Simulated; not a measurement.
# Charge state −1 of Pt_Mg in MgF2 (P4_2/mnm)

One charge state (−1) of a substitutional impurity in MgF2 (P4_2/mnm), run in a cell of 72 host atoms with 1 Mg taken out and 1 Pt put in.

Calculated with an electronic-structure code; plane-wave PAW DFT, PBEsol; relaxation and single points of a defect supercell at fixed charge in a uniform background.

### 1. Set-up

The cell holds 72 atoms: 23 Mg, 48 F and 1 Pt. Cell: a = 9.279 Å, b = 9.279 Å, c = 9.191 Å, α = 90.0°, β = 90.0°, γ = 90.0°. It derives from MgF2 (space group P4_2/mnm). Nearest the centre at fractional (0.500, 0.500, 0.667): Pt68 at 0.00 Å, F15 at 1.99 Å, F71 at 1.99 Å, F28 at 2.00 Å, F54 at 2.00 Å, F34 at 2.00 Å, F48 at 2.00 Å, Mg62 at 3.06 Å. The cell carries charge −1.

Coordinates:

```xyz
72
Lattice="9.2787 0.0000 0.0000 0.0000 9.2787 0.0000 0.0000 0.0000 9.1909" Properties=species:S:1:pos:R:3 pbc="T T T"
Mg    2.3197    2.3197    1.5318
Mg    0.0000    0.0000    0.0000
F     3.2315    3.2315    0.0000
F     3.7276    0.9118    1.5318
F     1.4079    1.4079    0.0000
F     0.9118    3.7276    1.5318
Mg    2.3197    2.3197    4.5955
Mg    0.0000    0.0000    3.0636
F     3.2315    3.2315    3.0636
F     3.7276    0.9118    4.5955
F     1.4079    1.4079    3.0636
F     0.9118    3.7276    4.5955
Mg    2.3197    2.3197    7.6591
Mg    0.0000    0.0000    6.1273
F     3.2315    3.2315    6.1273
F     3.7276    0.9118    7.6591
F     1.4079    1.4079    6.1273
F     0.9118    3.7276    7.6591
Mg    2.3197    6.9591    1.5318
Mg    0.0000    4.6394    0.0000
F     3.2315    7.8709    0.0000
F     3.7276    5.5512    1.5318
F     1.4079    6.0472    0.0000
F     0.9118    8.3669    1.5318
Mg    2.3197    6.9591    4.5955
Mg    0.0000    4.6394    3.0636
F     3.2315    7.8709    3.0636
F     3.7276    5.5512    4.5955
F     1.4079    6.0472    3.0636
F     0.9118    8.3669    4.5955
Mg    2.3197    6.9591    7.6591
Mg    0.0000    4.6394    6.1273
F     3.2315    7.8709    6.1273
F     3.7276    5.5512    7.6591
F     1.4079    6.0472    6.1273
F     0.9118    8.3669    7.6591
Mg    6.9591    2.3197    1.5318
Mg    4.6394    0.0000    0.0000
F     7.8709    3.2315    0.0000
F     8.3669    0.9118    1.5318
F     6.0472    1.4079    0.0000
F     5.5512    3.7276    1.5318
Mg    6.9591    2.3197    4.5955
Mg    4.6394    0.0000    3.0636
F     7.8709    3.2315    3.0636
F     8.3669    0.9118    4.5955
F     6.0472    1.4079    3.0636
F     5.5512    3.7276    4.5955
Mg    6.9591    2.3197    7.6591
Mg    4.6394    0.0000    6.1273
F     7.8709    3.2315    6.1273
F     8.3669    0.9118    7.6591
F     6.0472    1.4079    6.1273
F     5.5512    3.7276    7.6591
Mg    6.9591    6.9591    1.5318
Mg    4.6394    4.6394    0.0000
F     7.8709    7.8709    0.0000
F     8.3669    5.5512    1.5318
F     6.0472    6.0472    0.0000
F     5.5512    8.3669    1.5318
Mg    6.9591    6.9591    4.5955
Mg    4.6394    4.6394    3.0636
F     7.8709    7.8709    3.0636
F     8.3669    5.5512    4.5955
F     6.0472    6.0472    3.0636
F     5.5512    8.3669    4.5955
Mg    6.9591    6.9591    7.6591
Pt    4.6394    4.6394    6.1273
F     7.8709    7.8709    6.1273
F     8.3669    5.5512    7.6591
F     6.0472    6.0472    6.1273
F     5.5512    8.3669    7.6591
```

Known beforehand: the electronic dielectric constant, (2.03, 2.03, 2.06), and the static one, (5.73, 5.73, 4.84), from a response run on this crystal (DFPT, PBEsol) at that run's own cell.

The cell's shortest repeat is 9.2 Å.

The run is spin-polarised, with the moment locked to 1 μB.

### 2. Geometry, PBEsol

Each atom starts 0.05 Å or so off its site in a random direction: a symmetric start keeps its symmetry, and would miss off-centre moves and Jahn–Teller distortions. Forces are taken at one point at (¼, ¼, ¼). The cell holds 1 electron more than the neutral one, with a uniform background that keeps it neutral on the whole. The electron count is odd, so at least one spin is unpaired; this run locks the moment at 1 μB.

Input file qm1_M1.relax/input.yaml:

```yaml
crystal:
  lattice:
    - [4.63936861, 0.0, 0.0]
    - [0.0, 4.63936861, 0.0]
    - [0.0, 0.0, 3.06364118]
  atoms:
    - { symbol: Mg, position: [0.5, 0.5, 0.5] }
    - { symbol: Mg, position: [0.0, 0.0, 0.0] }
    - { symbol: F, position: [0.69653738, 0.69653738, 0.0] }
    - { symbol: F, position: [0.80346262, 0.19653738, 0.5] }
    - { symbol: F, position: [0.30346262, 0.30346262, 0.0] }
    - { symbol: F, position: [0.19653738, 0.80346262, 0.5] }
  supercell: [2, 2, 3]
  defects: [{ substitution: { at: 67, symbol: Pt } }]
total_charge: -1
basis:
  ecutwfc: 420
  xc_grid: 2
hamiltonian:
  xc: pbesol
  pseudopotentials: { kind: paw, paw: { folder: soft_1 }, xc_functional: pbe }
kpoints:
  mp_grid: { grid: [1, 1, 1], shift: [0.25, 0.25, 0.25] }
magnetization:
  spin_polarized: true
  initial_magnetization: 1
  spin_locking: { lock_magnetization: hard }
scf:
  occupations: { method: fixed }
  max_iter: 100
output:
  forces: true
  charged_corrections: { epsilon: [2.03, 2.03, 2.06], static_epsilon: [5.73, 5.73, 4.84] }
relax:
  f_tol: 0.02
  max_steps: 80
  random_displacement: { amplitude: 0.05, seed: 7735 }
checkpoint:
  write: "../qm1_M1.relax.run"
  compress: false
  write_wavefunctions: true
  write_every: 100000
```

Launch:

```bash
> dft run input.yaml --threads 4 --pin off --max-ram 7536MiB --backend cpu --events-out ev --progress --plain --runs-dir out
```

Numbers of over 12 decimals in the logs are rounded to 6 here.

Output:

```text
[... repeated set-up lines and file paths are left out, and long positions are rounded to six places ...]
Engine: dft, aarch64-unknown-linux-gnu
Pseudopotentials: kind: paw
Pseudopotential: Mg, paw, valence charge 10, recommended cutoff 420 eV (normal), soft_1/Mg.paw
Pseudopotential: F, paw, valence charge 7, recommended cutoff 420 eV (normal), soft_1/F.paw
Pseudopotential: Pt, paw, valence charge 18, recommended cutoff 420 eV (normal), soft_1/Pt.paw
Functional definition: PBEsol
  exchange = pbesol_x
  correlation = pbesol_c
Crystal: 72 atoms, lattice volume = 791.292 Å³
Basis set: ecut = 420 eV, 15483 PW (Γ), exchange–correlation on 128×128×128 points (8 copies of the dense FFT grid, shifted against one another)
Bands: 365, of which v1, the nominal top of the filled ones, is band 293 counted from 1 (292 counted from 0)
Symmetry: 1 space group operations
k-points: 1
Non-local potential: Mg, projectors of the file, l = 0: 3, l = 1: 2, l = 2: 1
Non-local potential: F, projectors of the file, l = 0: 2, l = 1: 2, l = 2: 1
Non-local potential: Pt, projectors of the file, l = 0: 3, l = 1: 2, l = 2: 2, l = 3: 1
PAW form: soft (Blöchl's): semilocal exchange-correlation on the pseudo side does not see the compensation charge
PAW frozen core: Mg, regenerated for the run's functional, and the local potential with it (the file was generated under x = pbe(κ = 0.804, μ = 0.219515), c = pbe(β = 0.066725))
PAW frozen core: F, regenerated for the run's functional, and the local potential with it (the file was generated under x = pbe(κ = 0.804, μ = 0.219515), c = pbe(β = 0.066725))
PAW frozen core: Pt, regenerated for the run's functional, and the local potential with it (the file was generated under x = pbe(κ = 0.804, μ = 0.219515), c = pbe(β = 0.066725))
PAW one-centre angular grid: Mg, 110 points (default); XC on 64 Gauss nodes
PAW one-centre angular grid: F, 110 points (default); XC on 64 Gauss nodes
PAW one-centre angular grid: Pt, 590 points (default); XC on 64 Gauss nodes
Initial density: superposition of atomic densities (chi_scale 0.1, normalization cell, long waves kept (reshape's long-wave potential 0.16 eV rms))
Starting moments: Σ|m| = 1 μB on 72 of 72 sites
Initial wavefunctions: pseudopotential atomic-orbital guess
Functional: x = pbesol(κ = 0.804, μ = 0.123457), c = pbesol(β = 0.046)
SCF iter   1: F=—  HF=-94911.667941 eV  |F-HF|=—  |Δ(HF+E_count)|=         —  Δρ=6.22e-2 (↑6.22e-2 ↓6.18e-2)  dr2=9.11e1  dr2_m=4.34e-1  M=1.000 μB ∫|m|=1.079 μB  β_m=0.30  ethr=3.10e-3  ⟨swp⟩=4.0  Hψ=2178  notcnv=0  defer=138
preconditioner: auto → Resta (q_TF=auto, 2.594 Å⁻¹)  ε∞=3.1  [insulator: Δε(μ)=0.330 eV  Ē_g=18.129 eV  n_scr=250 (ndim 8)  ℏωp=26.2 eV  f_vac=0.006  ε∞_Penn≈3.1]
spin=Collinear: Resta preconditioning applied to the charge; magnetization (m = ρ↑ − ρ↓) channel mixes plain (no charge-response kernel on spin).
SCF iter   2: F=—  HF=-94890.253934 eV  |F-HF|=—  |Δ(HF+E_count)|=    2.14e1  Δρ=3.44e-2 (↑3.44e-2 ↓3.43e-2)  dr2=3.08e1  dr2_m=2.90e-1  M=1.000 μB ∫|m|=1.069 μB  β_m=0.47  ethr=3.10e-3  ⟨swp⟩=2.5  Hψ=1329  notcnv=0  defer=136
SCF iter   3: F=—  HF=-94885.253901 eV  |F-HF|=—  |Δ(HF+E_count)|=    5.00e0  Δρ=2.08e-2 (↑2.02e-2 ↓2.08e-2)  dr2=2.25e1  dr2_m=7.04e-3  M=1.000 μB ∫|m|=1.031 μB  β_m=0.61  ethr=3.10e-3  ⟨swp⟩=3.0  Hψ=1334  notcnv=0  defer=139
SCF iter   4: F=—  HF=-94884.686054 eV  |F-HF|=—  |Δ(HF+E_count)|=   5.68e-1  Δρ=1.49e-2 (↑1.49e-2 ↓1.35e-2)  dr2=1.08e1  dr2_m=3.04e-2  M=1.000 μB ∫|m|=1.061 μB  β_m=0.54  ethr=3.10e-3  ⟨swp⟩=2.5  Hψ=1327  notcnv=0  defer=138
SCF iter   5: F=—  HF=-94883.175029 eV  |F-HF|=—  |Δ(HF+E_count)|=    1.51e0  Δρ=1.00e-2 (↑1.00e-2 ↓9.17e-3)  dr2=5.61e0  dr2_m=6.92e-3  M=1.000 μB ∫|m|=1.073 μB  β_m=0.72  ethr=1.85e-3  ⟨swp⟩=2.0  Hψ=797  notcnv=0  defer=139
SCF iter   6: F=—  HF=-94882.156322 eV  |F-HF|=—  |Δ(HF+E_count)|=    1.02e0  Δρ=6.25e-3 (↑6.25e-3 ↓5.38e-3)  dr2=2.20e0  dr2_m=3.78e-3  M=1.000 μB ∫|m|=1.124 μB  β_m=0.74  ethr=9.59e-4  ⟨swp⟩=2.0  Hψ=796  notcnv=0  defer=140
SCF iter   7: F=—  HF=-94882.147241 eV  |F-HF|=—  |Δ(HF+E_count)|=   9.08e-3  Δρ=1.24e-2 (↑9.03e-3 ↓1.24e-2)  dr2=6.36e0  dr2_m=2.50e-2  M=1.000 μB ∫|m|=1.348 μB  β_m=0.67  ethr=3.76e-4  ⟨swp⟩=2.0  Hψ=796  notcnv=0  defer=140  recentre
SCF iter   8: F=—  HF=-94882.071402 eV  |F-HF|=—  |Δ(HF+E_count)|=   7.58e-2  Δρ=5.18e-3 (↑5.18e-3 ↓4.50e-3)  dr2=1.44e0  dr2_m=2.55e-3  M=1.000 μB ∫|m|=1.254 μB  β_m=0.63  ethr=3.76e-4  ⟨swp⟩=2.0  Hψ=795  notcnv=0  defer=141
SCF iter   9: F=—  HF=-94882.074110 eV  |F-HF|=—  |Δ(HF+E_count)|=   2.71e-3  Δρ=9.53e-3 (↑3.30e-3 ↓9.53e-3)  dr2=5.80e-1  dr2_m=2.98e-1  M=1.000 μB ∫|m|=2.579 μB  β_m=0.50  ethr=2.46e-4  ⟨swp⟩=3.0  Hψ=610  notcnv=0  defer=141
SCF iter  10: F=—  HF=-94882.114275 eV  |F-HF|=—  |Δ(HF+E_count)|=   4.02e-2  Δρ=9.71e-3 (↑2.65e-3 ↓9.71e-3)  dr2=7.53e-1  dr2_m=2.75e-1  M=1.000 μB ∫|m|=2.618 μB  β_m=0.75  ethr=9.92e-5  ⟨swp⟩=1.5  Hψ=783  notcnv=0  defer=141
SCF iter  11: F=—  HF=-94882.127540 eV  |F-HF|=—  |Δ(HF+E_count)|=   1.33e-2  Δρ=9.62e-3 (↑2.34e-3 ↓9.62e-3)  dr2=7.86e-1  dr2_m=2.59e-1  M=1.000 μB ∫|m|=2.627 μB  β_m=0.87  ethr=9.92e-5  ⟨swp⟩=1.5  Hψ=595  notcnv=0  defer=136
SCF iter  12: F=—  HF=-94882.159604 eV  |F-HF|=—  |Δ(HF+E_count)|=   3.21e-2  Δρ=8.99e-3 (↑1.66e-3 ↓8.99e-3)  dr2=7.96e-1  dr2_m=2.05e-1  M=1.000 μB ∫|m|=2.657 μB  β_m=0.60  ethr=9.92e-5  ⟨swp⟩=1.5  Hψ=595  notcnv=0  defer=136
SCF iter  13: F=—  HF=-94882.188915 eV  |F-HF|=—  |Δ(HF+E_count)|=   2.93e-2  Δρ=8.17e-3 (↑8.89e-4 ↓8.17e-3)  dr2=7.78e-1  dr2_m=1.48e-1  M=1.000 μB ∫|m|=2.689 μB  β_m=0.09  ethr=9.92e-5  ⟨swp⟩=1.5  Hψ=595  notcnv=0  defer=136
SCF iter  14: F=—  HF=-94882.176955 eV  |F-HF|=—  |Δ(HF+E_count)|=   1.20e-2  Δρ=7.45e-3 (↑7.20e-4 ↓7.45e-3)  dr2=6.52e-1  dr2_m=1.20e-1  M=1.000 μB ∫|m|=2.703 μB  β_m=0.32  ethr=9.92e-5  ⟨swp⟩=2.0  Hψ=596  notcnv=0  defer=136
SCF iter  15: F=—  HF=-94882.193051 eV  |F-HF|=—  |Δ(HF+E_count)|=   1.61e-2  Δρ=6.48e-3 (↑1.76e-4 ↓6.48e-3)  dr2=6.26e-1  dr2_m=7.36e-2  M=1.000 μB ∫|m|=2.727 μB  β_m=0.22  ethr=9.92e-5  ⟨swp⟩=1.5  Hψ=689  notcnv=0  defer=136
SCF iter  16: F=—  HF=-94882.147031 eV  |F-HF|=—  |Δ(HF+E_count)|=   4.60e-2  Δρ=4.96e-3 (↑2.44e-4 ↓4.96e-3)  dr2=3.63e-1  dr2_m=4.30e-2  M=1.000 μB ∫|m|=2.708 μB  β_m=0.09  ethr=9.92e-5  ⟨swp⟩=3.0  Hψ=610  notcnv=0  defer=141
SCF iter  17: F=—  HF=-94882.110892 eV  |F-HF|=—  |Δ(HF+E_count)|=   3.61e-2  Δρ=8.33e-4 (↑8.33e-4 ↓8.29e-4)  dr2=9.72e-3  dr2_m=3.15e-3  M=1.000 μB ∫|m|=2.398 μB  β_m=0.61  ethr=6.20e-5  ⟨swp⟩=2.0  Hψ=795  notcnv=0  defer=141
[...]
relax step   3: F+E_penalty+E_count = -94886.73740036 eV  Δ(F+E_penalty+E_count) = -1.559e0 eV  max|allowed force component| = 1.079e0 eV/Å  Δτ_max = 0.1961 Å  (6 SCF iters, dr2 threshold 1.00e-4 eV, accepted)
relax step   4: F+E_penalty+E_count = -94887.13926884 eV  Δ(F+E_penalty+E_count) = -4.019e-1 eV  max|allowed force component| = 3.288e-1 eV/Å  Δτ_max = 0.2000 Å  (6 SCF iters, dr2 threshold 1.00e-4 eV, accepted)
relax step   5: F+E_penalty+E_count = -94887.19066018 eV  Δ(F+E_penalty+E_count) = -5.139e-2 eV  max|allowed force component| = 1.141e-1 eV/Å  Δτ_max = 0.0350 Å  (6 SCF iters, dr2 threshold 1.00e-5 eV, accepted)
relax step   6: F+E_penalty+E_count = -94887.09351527 eV  Δ(F+E_penalty+E_count) = +9.714e-2 eV  max|allowed force component| = 3.153e-1 eV/Å  Δτ_max = 0.1845 Å  (8 SCF iters, dr2 threshold 1.21e-6 eV, rejected (line search))
relax step   7: F+E_penalty+E_count = -94887.20840184 eV  Δ(F+E_penalty+E_count) = -1.774e-2 eV  max|allowed force component| = 3.555e-2 eV/Å  Δτ_max = 0.0554 Å  (8 SCF iters, accepted)
SCF iter   1: F=—  HF=-94887.207567 eV  |F-HF|=—  |Δ(HF+E_count)|=         —  Δρ=3.75e-4 (↑3.24e-4 ↓3.75e-4)  dr2=1.46e-3  dr2_m=8.60e-5  M=1.000 μB ∫|m|=1.098 μB  β_m=0.30  ethr=1.23e-6  ⟨swp⟩=4.0  Hψ=1441  notcnv=0  defer=141
SCF iter   2: F=—  HF=-94887.207424 eV  |F-HF|=—  |Δ(HF+E_count)|=   1.43e-4  Δρ=2.60e-4 (↑2.25e-4 ↓2.60e-4)  dr2=7.04e-4  dr2_m=4.20e-5  M=1.000 μB ∫|m|=1.098 μB  β_m=0.63  ethr=2.50e-7  ⟨swp⟩=2.0  Hψ=785  notcnv=0  defer=136
SCF iter   3: F=—  HF=-94887.207325 eV  |F-HF|=—  |Δ(HF+E_count)|=   9.88e-5  Δρ=2.82e-5 (↑2.66e-5 ↓2.82e-5)  dr2=1.27e-5  dr2_m=5.89e-7  M=1.000 μB ∫|m|=1.098 μB  β_m=0.66  ethr=1.20e-7  ⟨swp⟩=2.0  Hψ=1144  notcnv=0  defer=136
SCF iter   4: F=—  HF=-94887.209284 eV  |F-HF|=—  |Δ(HF+E_count)|=   1.96e-3  Δρ=1.32e-5 (↑1.15e-5 ↓1.32e-5)  dr2=2.28e-6  dr2_m=8.05e-8  M=1.000 μB ∫|m|=1.098 μB  β_m=0.67  ethr=2.17e-9  ⟨swp⟩=2.0  Hψ=1130  notcnv=0  defer=136
SCF iter   5: F=—  HF=-94887.209284 eV  |F-HF|=—  |Δ(HF+E_count)|=   1.91e-7  Δρ=2.97e-6 (↑2.61e-6 ↓2.97e-6)  dr2=1.53e-7  dr2_m=8.00e-9  M=1.000 μB ∫|m|=1.098 μB  β_m=0.77  ethr=3.90e-10  ⟨swp⟩=2.0  Hψ=1075  notcnv=0  defer=136
SCF iter   6: F=-94887.209284 eV  HF=-94887.209284 eV  |F-HF|=1.51e-8  |Δ(HF+E_count)|=   7.12e-8  Δρ=1.48e-6 (↑1.35e-6 ↓1.48e-6)  dr2=3.70e-8  dr2_m=7.37e-10  M=1.000 μB ∫|m|=1.098 μB  ethr=1.71e-11  ⟨swp⟩=3.0  Hψ=1908  notcnv=0
SCF 8 converged in 6 iterations: F = -94887.209284 eV  dr2 = 3.70e-8
relax step   8: F+E_penalty+E_count = -94887.20928416 eV  Δ(F+E_penalty+E_count) = -8.823e-4 eV  max|allowed force component| = 1.733e-2 eV/Å  Δτ_max = 0.0095 Å  (6 SCF iters, accepted)
NSCF: frozen V_eff on 1 k-points
the band table was solved once a step of the walk had ended and its energy, with any forces and stress, was formed, with the checks that follow a solve (3005 applications of the Hamiltonian). They found nothing against the state; [...]
SCF converged after 6 iterations
Stability checked in part: among states of this total moment the steps that led to this state did not find it unstable. No probe was made; neither looks for a lower state of another moment (fixed_total_moment; see scf.lower_state_search)
Magnetization: 1.0000 μB (293.0000 up, 292.0000 down)
Absolute magnetization: 1.0989 μB (∫|ρ↑−ρ↓|, with the PAW one-centre terms)
Spin contamination: 0.0058 ħ² per cell (⟨S²⟩ above its minimum at these occupations)
Per-site moments (μB) at R_I (Å): [(-3.21698787035835e-6, 0.813285), (7.531274581581424e-7, 0.810935), (4.403786569696832e-6, 0.814326), [... 69 left out ...]
Free energy (F): -94887.209284 eV
Harris-Foulkes:  -94887.209284 eV  (|F-HF|=1.51e-8)
Internal energy: -94887.209284 eV  (E = F + TS)
E sigma→0 (E₀):  -94887.209284 eV
Fermi energy:    7.369999 (↑ 7.251808, ↓ 7.369999) eV
--- Per-component energies (eV) ---
  E_band       = -9793.939850
  E_kinetic    = 11796.422901
  E_local      = -66735.627030  (includes V_loc(G=0)·N_el)
  E_nonlocal   = 8907.664953
  E_hartree    = 23416.811148
  E_xc         = -4519.168030
  E_vxc        = -5809.772631  (∫ρ·V_xc dr)
  E_paw        = -25531.091966  (= ΣΔE_a)
  E_vpaw       = -4786.287177  (= ΣTr[D̂ρ^β])
  E_aug_tail   = 0.030497  (compensation charges beyond the density's cutoff)
  E_ewald      = -42225.929869
  E_core_change = 3.678112  (= ΣΔE_core)
  E_smearing   = -0.000000  (= −TS)
  E_closure    = -0.000000  (closes the sum)
  E_deformation_potential = -13.077105  (in the stress; not in F)
  Σ components = -94887.209284   (vs F -94887.209284, Δ=0.00e0)
--- Forces (eV/Å), atoms counted from 1 ---
  atom   1  Mg    -0.00329180     0.00159547     0.00012481
  atom   2  Mg     0.00198920    -0.00181029    -0.00311033
  [... 12 atoms left out ...]
  atom  15  F      0.01318053     0.00855375     0.00671428
  [... 12 atoms left out ...]
  atom  28  F      0.00803748     0.00579741    -0.00244893
  [... 5 atoms left out ...]
  atom  34  F      0.01034258    -0.01372826    -0.00025420
  atom  35  F     -0.00201688    -0.00193528     0.00211624
  [... 12 atoms left out ...]
  atom  48  F     -0.00134643     0.00590293    -0.00811673
  [... 5 atoms left out ...]
  atom  54  F     -0.01419294     0.00146896    -0.00138209
  [... 1 atom left out ...]
  atom  56  Mg     0.00290716     0.00336627    -0.01733155
  [... 5 atoms left out ...]
  atom  62  Mg    -0.00549260    -0.00095974     0.01351271
  [... 5 atoms left out ...]
  atom  68  Pt    -0.00536464     0.00438245     0.01078356
  [... 2 atoms left out ...]
  atom  71  F     -0.01113949    -0.00713520    -0.00409582
  [... 1 atom left out ...]
  max |Σ_I F_I| component: 4.30e-5 eV/Å
--- Charged-cell corrections in eV (Makov–Payne, q = -1.000 e, ε = [5.730, 5.730, 4.840]) ---
  F (periodic)     = -94887.209284  (uncorrected; the corrections below are reported, never added to it)
  E_corr1          = +0.406973  (monopole, q²α_M/2ε̄L, of the cell on which ε is isotropic)
  F Makov-Payne    = -94886.802311  (F + E_corr1; no measured alignment; for a localised charge, not one spread in a band: unchecked)
  no potential alignment in this run, which stands beside a crystal: run the host's input off dft write-host-input, and read the two finished runs by dft place-levels (neither reads a slab, a wire or a sheet, whose cell leaves a vacuum)
--- Band table (eV) ---
  k-point 0 ↑: bands = ["-89.6708", "-68.1614", "-68.1609", "-68.1085", [... 357 left out ...] "18.0926", "18.1272", "18.1904", "18.2527"]
  k-point 0 ↓: bands = ["-89.2216", "-68.1615", "-68.1609", "-68.1085", [... 357 left out ...] "18.0943", "18.1287", "18.1924", "18.2541"]
--- Relaxed structure (8 steps of the walk, 7 accepted, 0 SCFs on fresh bases) ---
  F+E_penalty+E_count = -94887.20928416 eV   max|allowed force component| = 1.733e-2 eV/Å
  atoms:
    - { symbol: Mg, position: [0.250593, 0.250510, 0.166449] }
    - { symbol: Mg, position: [0.000147, -0.000408, 0.001442] }
    [... 12 atoms left out ...]
    - { symbol: F, position: [0.339119, 0.339187, 0.666313] }
    [... 12 atoms left out ...]
    - { symbol: F, position: [0.391562, 0.606493, 0.475135] }
    [... 5 atoms left out ...]
    - { symbol: F, position: [0.378144, 0.621658, 0.892985] }
    - { symbol: F, position: [0.147348, 0.655664, 0.667489] }
    [... 12 atoms left out ...]
    - { symbol: F, position: [0.620117, 0.376900, 0.440334] }
    [... 5 atoms left out ...]
    - { symbol: F, position: [0.608197, 0.392818, 0.858430] }
    [... 1 atom left out ...]
    - { symbol: Mg, position: [0.498370, 0.501352, 0.001602] }
    [... 5 atoms left out ...]
    - { symbol: Mg, position: [0.501124, 0.498237, 0.331572] }
    [... 5 atoms left out ...]
    - { symbol: Pt, position: [0.500231, 0.499744, 0.666662] }
    [... 2 atoms left out ...]
    - { symbol: F, position: [0.660941, 0.660490, 0.666895] }
    [... 1 atom left out ...]
```

Run time: 4.3 min. Hardware: 4 threads of Arm Neoverse V1, shared host; peak memory 3.2 GiB; 17 min of CPU time.

The steps of the relaxation:

| step | energy less that of the first step (eV) | largest force component (eV/Å) |
| --- | --- | --- |
| 1 | 0.0000 | 4.1302 |
| 2 | -3.0650 | 2.6879 |
| 3 | -4.6235 | 1.0790 |
| 4 | -5.0254 | 0.3288 |
| 5 | -5.0768 | 0.1141 |
| 6 | -4.9797 | 0.3153 |
| 7 | -5.0945 | 0.0356 |
| 8 | -5.0954 | 0.0173 |

Relaxation step 6 was tried and not accepted.

The atoms that moved most (Å, from the sites as typed, ahead of the random displacement, the mean shift of all atoms taken out):

| atom | dx | dy | dz | length |
| --- | --- | --- | --- | --- |
| F34 | -0.217 | 0.219 | 0.549 | 0.629 |
| F48 | 0.204 | -0.228 | -0.548 | 0.628 |
| F54 | 0.094 | -0.081 | 0.231 | 0.262 |
| F28 | -0.093 | 0.078 | -0.228 | 0.258 |
| F47 | 0.134 | -0.191 | -0.050 | 0.239 |
| F21 | -0.132 | 0.189 | 0.048 | 0.235 |
| F23 | -0.187 | 0.131 | 0.049 | 0.233 |
| F45 | 0.183 | -0.128 | -0.047 | 0.228 |

The largest force component ends at 0.0173 eV/Å, within the tolerance of 0.02 eV/Å. The energy fell by 5.10 eV, counted from the randomly displaced start.

Neighbours of Pt68 at the end:

| atom | distance (Å) |
| --- | --- |
| F71 | 2.109 |
| F15 | 2.110 |
| F54 | 2.257 |
| F28 | 2.258 |
| F48 | 2.620 |
| F34 | 2.625 |
| Mg56 | 3.078 |
| Mg62 | 3.080 |

(Part 1 of 2 ends here.)

[Logs are printed without paths, hosts, clocks, repeated set-up lines and the standing remarks that a program may print on its own settings, such as how far it seeks lower states.]

[Hosts, paths, dates, database ids (printed as entryN), source tags and the programs' standing remarks are cut or masked in the printed files.]

[A defect's name tells the site on which it was built; relaxed atoms can leave that site.]

[For some hosts the program warned that the k-mesh of the response run may be too coarse for force constants and the static dielectric constant; such warnings are not shown here.]
